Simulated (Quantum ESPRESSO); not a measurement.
# CsCaH3 (Pm-3m): how dense a q mesh, part 3 of 4

How many wavevectors do the phonons of CsCaH3 (Pm-3m) need?

Quantum ESPRESSO 7.5; DFT LDA, scalar-relativistic, plane waves, GBRV ultrasoft pseudopotentials.

So far, highest frequency (cm⁻¹): step 7 (dispersion) 1303. The relaxed cell has a = 4.466 Å (conventional setting).

## 9. Zone-centre analysis

A rigid shift of the crystal must cost nothing, but grids and finite bases break this; the acoustic sum rule is imposed before the matrix is diagonalised again. With Born charges the intensities follow, and the static dielectric tensor.

Input file dynmat.in:

```
&INPUT
  fildyn = 'x.dyn1'
  asr    = 'simple'
  lperm  = .true.
/
```

The run is started by

```sh
$ dynmat.x -in dynmat.in > dynmat.out
```

Numbers of over 12 decimals in the logs are rounded to 6 here.

Output:

```text
[banner, memory and clock lines left out]
Program DYNMAT v.7.5

     Reading Dynamical Matrix from file x.dyn1
     ...Force constants read
     ...epsilon and Z* read
     A direction for q was not specified:TO-LO splitting will be absent

     Polarizability (A^3 units)
     multiply by 0.509485 for Clausius-Mossotti correction
        20.468641    0.000000    0.000000
         0.000000   20.468641    0.000000
         0.000000    0.000000   20.468641

     IR activities are in (D/A)^2/amu units

# mode   [cm-1]    [THz]      IR
    1     -0.00   -0.0000    0.0000
    2     -0.00   -0.0000    0.0000
    3     -0.00   -0.0000    0.0000
    4    117.31    3.5170    0.0634
    5    117.31    3.5170    0.0634
    6    117.31    3.5170    0.0634
    7    430.53   12.9070    0.0000
    8    430.53   12.9070    0.0000
    9    430.53   12.9070    0.0000
   10    459.49   13.7751   48.4084
   11    459.49   13.7751   48.4084
   12    459.49   13.7751   48.4084
   13   1114.58   33.4141   24.0450
   14   1114.58   33.4141   24.0450
   15   1114.58   33.4141   24.0450

Electronic dielectric permittivity tensor (relative, adimensional)
         3.888298    0.000000    0.000000
         0.000000    3.888298    0.000000
         0.000000    0.000000    3.888298

 ... with zone-center polar mode contributions
         9.953296    0.000000   -0.000000
         0.000000    9.953296   -0.000000
         0.000000   -0.000000    9.953296

[end of the log left out, with the tail of the file of modes that dynmat.x writes under the same name]
```

It took 0.47 s on 1 thread of Arm Neoverse V2, shared host.

Numbers from this step:

```yaml
highest_optical_zone_centre_mode_no_lo_to_term: 1115 cm⁻¹
lowest_optical_zone_centre_mode: 117.3 cm⁻¹
mean_static_dielectric_constant: 9.953
```

Zone-centre frequencies as printed; negative means imaginary. Modes:

| mode | frequency (cm⁻¹) |
| --- | --- |
| 1 | 0 |
| 2 | 0 |
| 3 | 0 |
| 4 | 117.3 |
| 5 | 117.3 |
| 6 | 117.3 |
| 7 | 430.5 |
| 8 | 430.5 |
| 9 | 430.5 |
| 10 | 459.5 |
| 11 | 459.5 |
| 12 | 459.5 |
| 13 | 1115 |
| 14 | 1115 |
| 15 | 1115 |

Degenerate modes summed, no LO-TO term. Infrared lines, with heights relative to the strongest:

| position (cm⁻¹) | lines merged | label | IR intensity, relative |
| --- | --- | --- | --- |
| 117 | 3 | T1u | 0.1 |
| 431 | 3 | T2u | 0.0 |
| 459 | 3 | T1u | 100 |
| 1115 | 3 | T1u | 50 |

Static dielectric tensor (ions relaxed, fixed cell):

```
9.95 0.00 0.00
0.00 9.95 0.00
0.00 0.00 9.95
```

The rule moves no optical mode by more than 0.3 cm⁻¹.

## 10. Modes along a direction of q (1 0 0)

A longitudinal polar mode sets up a macroscopic field that stiffens it; the term hangs on the direction from which q goes to zero.

Input file dynmat.in:

```
&INPUT
  fildyn = 'x.dyn1'
  asr    = 'simple'
  q(1)   = 1.0
  q(2)   = 0.0
  q(3)   = 0.0
/
```

The run is started by

```sh
$ dynmat.x -in dynmat.in > dynmat.out
```

Output:

```text
[banner, memory and clock lines left out]
Program DYNMAT v.7.5

     Reading Dynamical Matrix from file x.dyn1
     ...Force constants read
     ...epsilon and Z* read

     Polarizability (A^3 units)
     multiply by 0.509485 for Clausius-Mossotti correction
        20.468641    0.000000    0.000000
         0.000000   20.468641    0.000000
         0.000000    0.000000   20.468641

     IR activities are in (D/A)^2/amu units

# mode   [cm-1]    [THz]      IR
    1     -0.00   -0.0000    0.0000
    2      0.00    0.0000    0.0000
    3      0.00    0.0000    0.0000
    4    117.31    3.5170    0.0634
    5    117.31    3.5170    0.0634
    6    117.94    3.5358    0.0091
    7    430.53   12.9070    0.0000
    8    430.53   12.9070    0.0000
    9    430.53   12.9070    0.0000
   10    459.49   13.7751   48.4084
   11    459.49   13.7751   48.4084
   12    679.65   20.3753   32.5629
   13   1114.58   33.4141   24.0450
   14   1114.58   33.4141   24.0450
   15   1199.17   35.9501   39.9448

[end of the log left out, with the tail of the file of modes that dynmat.x writes under the same name]
```

Wall time 0.48 s (1 thread).

Numbers from this step:

```yaml
highest_mode_moved_by_the_lo_to_term: 1199 cm⁻¹
```

Zone-centre frequencies as printed; negative means imaginary. Modes:

| mode | frequency (cm⁻¹) |
| --- | --- |
| 1 | 0 |
| 2 | 0 |
| 3 | 0 |
| 4 | 117.3 |
| 5 | 117.3 |
| 6 | 117.9 |
| 7 | 430.5 |
| 8 | 430.5 |
| 9 | 430.5 |
| 10 | 459.5 |
| 11 | 459.5 |
| 12 | 679.6 |
| 13 | 1115 |
| 14 | 1115 |
| 15 | 1199 |

The field moves 3 modes; the highest of them now lies at 1199 cm⁻¹, where the highest that moved away lay at 1115.

## 11. Phonons on a q mesh, q mesh 1×1×1

Linear response treats each wavevector in the unit cell, with no supercell; the 1×1×1 mesh fixes the range of the force constants to be had.

It starts from a fresh copy of the ground state of step 4.

Input file ph.in:

```
phonons
&INPUTPH
  prefix = 'x'
  outdir = './tmp'
  fildyn = 'x.dyn'
  tr2_ph = 1.0d-18
  epsil  = .true.
  ldisp  = .true.
  nq1    = 1
  nq2    = 1
  nq3    = 1
/
```

The run is started by

```sh
$ OMP_NUM_THREADS=1 mpirun -n 4 ph.x -nk 4 -in ph.in > ph.out
```

Output:

```text
[banners, grids, parts of the stress and lines that vanish by symmetry left out]
[banner, memory and clock lines left out]
Program PHONON v.7.5

[...]
Exchange-correlation= PZ
                           (   1   1   0   0   0   0   0)
[...]
(   1 q-points):
[...]
kinetic-energy cut-off    =      40.0000  Ry
     charge density cut-off    =     240.0000  Ry
     convergence threshold     =      1.0E-18
[...]
Exchange-correlation= PZ
                           (   1   1   0   0   0   0   0)
[...]
q = (   0.0000000   0.0000000   0.0000000 )
     49 Sym.Ops. (with q -> -q+G )
     G cutoff =  432.9328  (  37561 G-vectors)     FFT grid: ( 45, 45, 45)
     G cutoff =  288.6219  (  20377 G-vectors)  smooth grid: ( 36, 36, 36)
     number of k points=    10
[...]
Mode symmetry, O_h (m-3m)  point group:
[...]
Dielectric constant
[...]
End of electric fields calculation
[...]
freq (    2) =      -0.132064 [THz] =      -4.405184 [cm-1]
     freq (    3) =      -0.132064 [THz] =      -4.405184 [cm-1]
     freq (    4) =       3.510051 [THz] =     117.082697 [cm-1]
     freq (    5) =       3.510051 [THz] =     117.082697 [cm-1]
     freq (    6) =       3.510051 [THz] =     117.082697 [cm-1]
     freq (    7) =      12.906507 [THz] =     430.514724 [cm-1]
     freq (    8) =      12.906507 [THz] =     430.514724 [cm-1]
     freq (    9) =      12.906507 [THz] =     430.514724 [cm-1]
     freq (   10) =      13.774595 [THz] =     459.471024 [cm-1]
     freq (   11) =      13.774595 [THz] =     459.471024 [cm-1]
     freq (   12) =      13.774595 [THz] =     459.471024 [cm-1]
     freq (   13) =      33.410876 [THz] =    1114.466878 [cm-1]
     freq (   14) =      33.410876 [THz] =    1114.466878 [cm-1]
     freq (   15) =      33.410876 [THz] =    1114.466878 [cm-1]
[...]
Mode symmetry, O_h (m-3m)  point group:
     freq (   1-   3) =         -4.4  [cm-1]   --> T_1u G_15  G_4- I
     freq (   4-   6) =        117.1  [cm-1]   --> T_1u G_15  G_4- I
     freq (   7-   9) =        430.5  [cm-1]   --> T_2u G_25  G_5-
     freq (  10-  12) =        459.5  [cm-1]   --> T_1u G_15  G_4- I
     freq (  13-  15) =       1114.5  [cm-1]   --> T_1u G_15  G_4- I
```

Run time: 2.1 min. Hardware: 4 MPI ranks; 8.6 min of CPU time.

Read from the output:

* highest optical zone-centre mode (no LO-TO term): 1114 cm⁻¹
* lowest optical zone-centre mode: 117.1 cm⁻¹
* lowest mode on the q mesh (acoustic ones at the zone centre apart): 117.1 cm⁻¹

Frequencies (cm⁻¹) at each irreducible wavevector; negative means imaginary. Frequencies by wavevector:

| q (fractions) | star | mode 1 | mode 2 | mode 3 | mode 4 | mode 13 | mode 14 | mode 15 |
| --- | --- | --- | --- | --- | --- | --- | --- | --- |
| 0 0 0 | 1 | -4.41 | -4.41 | -4.41 | 117.1 | 1114 | 1114 | 1114 |

## 12. Fourier transform to real space, q mesh 1×1×1

The dynamical matrices of the mesh are Fourier-transformed to force constants in real space, after the long-range dipole part is taken out.

Input file q2r.in:

```
&INPUT
  fildyn = 'x.dyn'
  zasr   = 'simple'
  flfrc  = 'x.fc'
/
```

The run is started by

```sh
$ q2r.x < q2r.in > q2r.out
```

Output:

```text
[banners, grids, parts of the stress and lines that vanish by symmetry left out]
[banner, memory and clock lines left out]
Program Q2R v.7.5

  reading grid info from file x.dyn0

  reading force constants from file x.dyn1
 macroscopic fields = T
   3.88830   0.00000   0.00000
   0.00000   3.88830   0.00000
[...]
na=            1
[...]
na=            2
[...]
na=            3
[...]
na=            4
[...]
na=            5
[...]
0.00000  -0.97001   0.00000
   0.00000   0.00000  -1.09891
  alpha Ewald:    1.803887
  nqs=            1
 q=   0.00000000  0.00000000  0.00000000

      q-space grid ok, #points =    1

      fft-check success (sum of imaginary terms < 10^-12)
```

Wall time 0.48 s (1 thread).

## 13. Dispersion, q mesh 1×1×1

From the force constants any wavevector is cheap; points of the mesh come back as solved, but for the sum rule and, in polar crystals, the LO-TO term at Γ; the rest is interpolation.

Input file matdyn.in:

```
&INPUT
  asr              = 'simple'
  flfrc            = 'x.fc'
  flfrq            = 'x.freq'
  flvec            = 'x.modes'
  q_in_band_form   = .true.
  q_in_cryst_coord = .true.
/
8
  0.0000000   0.0000000   0.0000000  12  ! GAMMA
  0.0000000   0.5000000   0.0000000  12  ! X
  0.5000000   0.5000000   0.0000000  12  ! M
  0.0000000   0.0000000   0.0000000  12  ! GAMMA
  0.5000000   0.5000000   0.5000000  12  ! R
  0.0000000   0.5000000   0.0000000   1  ! X
  0.5000000   0.5000000   0.5000000  12  ! R
  0.5000000   0.5000000   0.0000000   1  ! M
```

The run is started by

```sh
$ matdyn.x -in matdyn.in > matdyn.out
```

Output:

```text
[banner, memory and clock lines left out]
Program MATDYN v.7.5

 mass for atomic type   1 not given; uses mass from file x.fc
 mass for atomic type   2 not given; uses mass from file x.fc
 mass for atomic type   3 not given; uses mass from file x.fc
```

The job ended after 0.49 s (1 thread).

Matdyn.x, sum rule simple. Phonon branches along the path, in cm⁻¹:

| point | branch 1 | branch 2 | branch 3 | branch 4 | branch 12 | branch 13 | branch 14 | branch 15 |
| --- | --- | --- | --- | --- | --- | --- | --- | --- |
| Γ | 0 | 0 | 0 | 117 | 680 | 1115 | 1115 | 1199 |
| halfway | 41 | 41 | 53 | 115 | 670 | 1114 | 1114 | 1193 |
| X | 60 | 60 | 64 | 111 | 646 | 1113 | 1113 | 1184 |
| halfway | 61 | 61 | 64 | 116 | 637 | 1107 | 1113 | 1181 |
| M | 62 | 62 | 65 | 120 | 616 | 1102 | 1112 | 1172 |
| halfway | 52 | 56 | 58 | 115 | 660 | 1108 | 1113 | 1191 |
| Γ | 0 | 0 | 0 | 117 | 680 | 1115 | 1115 | 1199 |
| halfway | 59 | 59 | 61 | 155 | 651 | 1108 | 1108 | 1188 |
| R | 62 | 62 | 64 | 190 | 598 | 1102 | 1102 | 1162 |
| halfway | 61 | 61 | 64 | 156 | 629 | 1106 | 1108 | 1179 |
| X | 60 | 60 | 64 | 111 | 646 | 1113 | 1113 | 1184 |
| jump to R | 62 | 62 | 64 | 190 | 598 | 1102 | 1102 | 1162 |
| halfway | 62 | 62 | 65 | 160 | 611 | 1102 | 1107 | 1170 |
| M | 62 | 62 | 65 | 120 | 616 | 1102 | 1112 | 1172 |

## 14. Density of states, q mesh 1×1×1

Sums over the zone need many more wavevectors than were solved, so the interpolation is sampled on a dense mesh.

Input file matdyn.in:

```
&INPUT
  asr    = 'simple'
  flfrc  = 'x.fc'
  dos    = .true.
  fldos  = 'x.dos'
  nk1    = 10
  nk2    = 10
  nk3    = 10
  deltaE = 1.0
/
```

The run is started by

```sh
$ matdyn.x -in matdyn.in > matdyn.out
```

Output:

```text
[banner, memory and clock lines left out]
Program MATDYN v.7.5

 mass for atomic type   1 not given; uses mass from file x.fc
 mass for atomic type   2 not given; uses mass from file x.fc
 mass for atomic type   3 not given; uses mass from file x.fc
```

Wall time 12 s (1 thread).

The phonon density of states has structure finer than the step of the table below, so its rows give means over 50 cm⁻¹, whole bins alone (the curve runs from 0 to 1200 cm⁻¹). Peaks (cm⁻¹: height): total 64.0: 0.206, 120.0: 0.0700, 448.0: 0.235, 1112.0: 0.164; Ca 120.0: 0.0633, 184.0: 0.0552; Cs 64.0: 0.205; H 448.0: 0.234, 1112.0: 0.161, 1184.0: 0.0563.

Tetrahedra. Phonon density of states against wavenumber; means over each step; values in 1/cm⁻¹/cell:

| wavenumber (cm⁻¹) | total | Ca | Cs | H |
| --- | --- | --- | --- | --- |
| 50 | 0.0548 | 0.00121 | 0.0535 | 1.4e-4 |
| 100 | 0.0122 | 0.0111 | 7.9e-4 | 3.0e-4 |
| 150 | 0.0306 | 0.0293 | 6.5e-4 | 6.0e-4 |
| 200 | 0.0181 | 0.0178 | 1.6e-5 | 2.9e-4 |
| 250 | 0 | 0 | 0 | 0 |
| 300 | 0 | 0 | 0 | 0 |
| 350 | 0 | 0 | 0 | 0 |
| 400 | 8.0e-4 | 1.0e-7 | 0 | 8.0e-4 |
| 450 | 0.0962 | 3.6e-4 | 2.6e-5 | 0.0958 |
| 500 | 0 | 0 | 0 | 0 |
| 550 | 0 | 0 | 0 | 0 |
| 600 | 0.00244 | 3.6e-5 | 2.7e-6 | 0.00240 |
| 650 | 0.0169 | 2.5e-4 | 2.5e-5 | 0.0167 |
| 700 | 6.3e-4 | 7.1e-6 | 1.0e-6 | 6.2e-4 |
| 750 | 0 | 0 | 0 | 0 |
| 800 | 0 | 0 | 0 | 0 |
| 850 | 0 | 0 | 0 | 0 |
| 900 | 0 | 0 | 0 | 0 |
| 950 | 0 | 0 | 0 | 0 |
| 1000 | 0 | 0 | 0 | 0 |
| 1050 | 0 | 0 | 0 | 0 |
| 1100 | 0.0410 | 4.3e-4 | 0 | 0.0406 |
| 1150 | 0.00229 | 1.1e-5 | 0 | 0.00228 |

## 15. Side by side: q mesh 2x2x2 and q mesh 1x1x1

Worked out from the results:

- root-mean-square difference on the path: 45.9 cm⁻¹
- largest difference on the path: 148.2 cm⁻¹

The two runs side by side. Further quantities:

| quantity | q mesh 2x2x2 | q mesh 1x1x1 |
| --- | --- | --- |
| CPU time (s, shared host) | 2000 | 530 |

## 16. Linear response on the mesh, q mesh 3×3×3

Linear response treats each wavevector in the unit cell, with no supercell; the 3×3×3 mesh fixes the range of the force constants to be had.

It starts from a fresh copy of the ground state of step 4.

ph.in: that of step 11 with these lines changed.

```diff
@@ -8,5 +8,5 @@
   ldisp  = .true.
-  nq1    = 1
-  nq2    = 1
-  nq3    = 1
+  nq1    = 3
+  nq2    = 3
+  nq3    = 3
 /
```

The run is started by

```sh
$ OMP_NUM_THREADS=1 mpirun -n 4 ph.x -nk 4 -in ph.in > ph.out
```

Output:

```text
[banners, grids, parts of the stress and lines that vanish by symmetry left out]
[banner, memory and clock lines left out]
Program PHONON v.7.5

[...]
Exchange-correlation= PZ
                           (   1   1   0   0   0   0   0)
[...]
(   4 q-points):
[...]
kinetic-energy cut-off    =      40.0000  Ry
     charge density cut-off    =     240.0000  Ry
     convergence threshold     =      1.0E-18
[...]
Exchange-correlation= PZ
                           (   1   1   0   0   0   0   0)
[...]
q = (   0.0000000   0.0000000   0.0000000 )
     49 Sym.Ops. (with q -> -q+G )
     G cutoff =  432.9328  (  37561 G-vectors)     FFT grid: ( 45, 45, 45)
     G cutoff =  288.6219  (  20377 G-vectors)  smooth grid: ( 36, 36, 36)
     number of k points=    10
[...]
Mode symmetry, O_h (m-3m)  point group:
[...]
Dielectric constant
[...]
End of electric fields calculation
[...]
Convergence has been achieved
[...]
q = (    0.333333333   0.333333333   0.333333333 )
[...]
freq (    8) =      12.963113 [THz] =     432.402914 [cm-1]
     freq (    9) =      12.963113 [THz] =     432.402914 [cm-1]
     freq (   10) =      17.160949 [THz] =     572.427633 [cm-1]
     freq (   11) =      17.160949 [THz] =     572.427633 [cm-1]
     freq (   12) =      19.548610 [THz] =     652.071434 [cm-1]
     freq (   13) =      34.020076 [THz] =    1134.787582 [cm-1]
     freq (   14) =      34.020076 [THz] =    1134.787582 [cm-1]
     freq (   15) =      38.471521 [THz] =    1283.271821 [cm-1]
[...]
Mode symmetry, C_3v (3m)   point group:
     freq (   1-   1) =         64.0  [cm-1]   --> A_1  L_1
     freq (   2-   3) =         64.9  [cm-1]   --> E    L_3
     freq (   4-   5) =        185.1  [cm-1]   --> E    L_3
     freq (   6-   6) =        189.6  [cm-1]   --> A_1  L_1
     freq (   7-   7) =        387.5  [cm-1]   --> A_2  L_2
     freq (   8-   9) =        432.4  [cm-1]   --> E    L_3
     freq (  10-  11) =        572.4  [cm-1]   --> E    L_3
     freq (  12-  12) =        652.1  [cm-1]   --> A_1  L_1
     freq (  13-  14) =       1134.8  [cm-1]   --> E    L_3
     freq (  15-  15) =       1283.3  [cm-1]   --> A_1  L_1
```

Wall time 13 min (4 MPI ranks); 51 min of CPU time.

This step gave:

```yaml
lowest_mode_on_the_q_mesh_acoustic_ones_at_the_zone_centre_apart: 51.49 cm⁻¹
```

Frequencies (cm⁻¹) at each irreducible wavevector; negative means imaginary. Frequencies by wavevector:

| q (fractions) | star | mode 1 | mode 2 | mode 3 | mode 4 | mode 13 | mode 14 | mode 15 |
| --- | --- | --- | --- | --- | --- | --- | --- | --- |
| 0 0 0 | 1 | -4.41 | -4.41 | -4.41 | 117.1 | 1114 | 1114 | 1114 |
| 0 0 0.3333 | 6 | 51.49 | 51.49 | 68.46 | 113.8 | 1114 | 1114 | 1228 |
| 0 0.3333 0.3333 | 12 | 57.54 | 58.79 | 67.23 | 118.6 | 1113 | 1135 | 1261 |
| 0.3333 0.3333 0.3333 | 8 | 63.99 | 64.94 | 64.94 | 185.1 | 1135 | 1135 | 1283 |

## 17. Fourier transform to real space, q mesh 3×3×3

The dynamical matrices of the mesh are Fourier-transformed to force constants in real space, after the long-range dipole part is taken out.

q2r.in is that of step 12.

The run is started by

```sh
$ q2r.x < q2r.in > q2r.out
```

Output:

```text
[banners, grids, parts of the stress and lines that vanish by symmetry left out]
[banner, memory and clock lines left out]
Program Q2R v.7.5

  reading grid info from file x.dyn0

  reading force constants from file x.dyn1
 macroscopic fields = T
   3.88830   0.00000  -0.00000
  -0.00000   3.88830  -0.00000
[...]
na=            1
[...]
na=            2
[...]
na=            3
[...]
na=            4
[...]
na=            5
[...]
-0.00000  -0.97001  -0.00000
   0.00000  -0.00000  -1.09891
  alpha Ewald:    1.803887
  nqs=            1
 q=   0.00000000  0.00000000  0.00000000
  reading force constants from file x.dyn2
  alpha Ewald:    1.803887
  nqs=            6
 q=   0.00000000  0.00000000  0.33333333
[...]
reading force constants from file x.dyn3
  alpha Ewald:    1.803887
  nqs=           12
[...]
reading force constants from file x.dyn4
  alpha Ewald:    1.803887
  nqs=            8
[...]
q=  -0.33333333  0.33333333 -0.33333333
 q=   0.33333333 -0.33333333 -0.33333333

      q-space grid ok, #points =   27

      fft-check success (sum of imaginary terms < 10^-12)
```

Run time: 0.52 s. Hardware: 1 thread.

[end of part 3 of 4]

[Host names and launcher messages were left out of these logs when they were recorded.]

[Logs are printed without paths, hosts, clocks, repeated set-up lines and the standing remarks that a program may print on its own settings, such as how far it seeks lower states.]

[Hosts, paths, dates, database ids (printed as entryN), source tags and the programs' standing remarks are cut or masked in the printed files.]
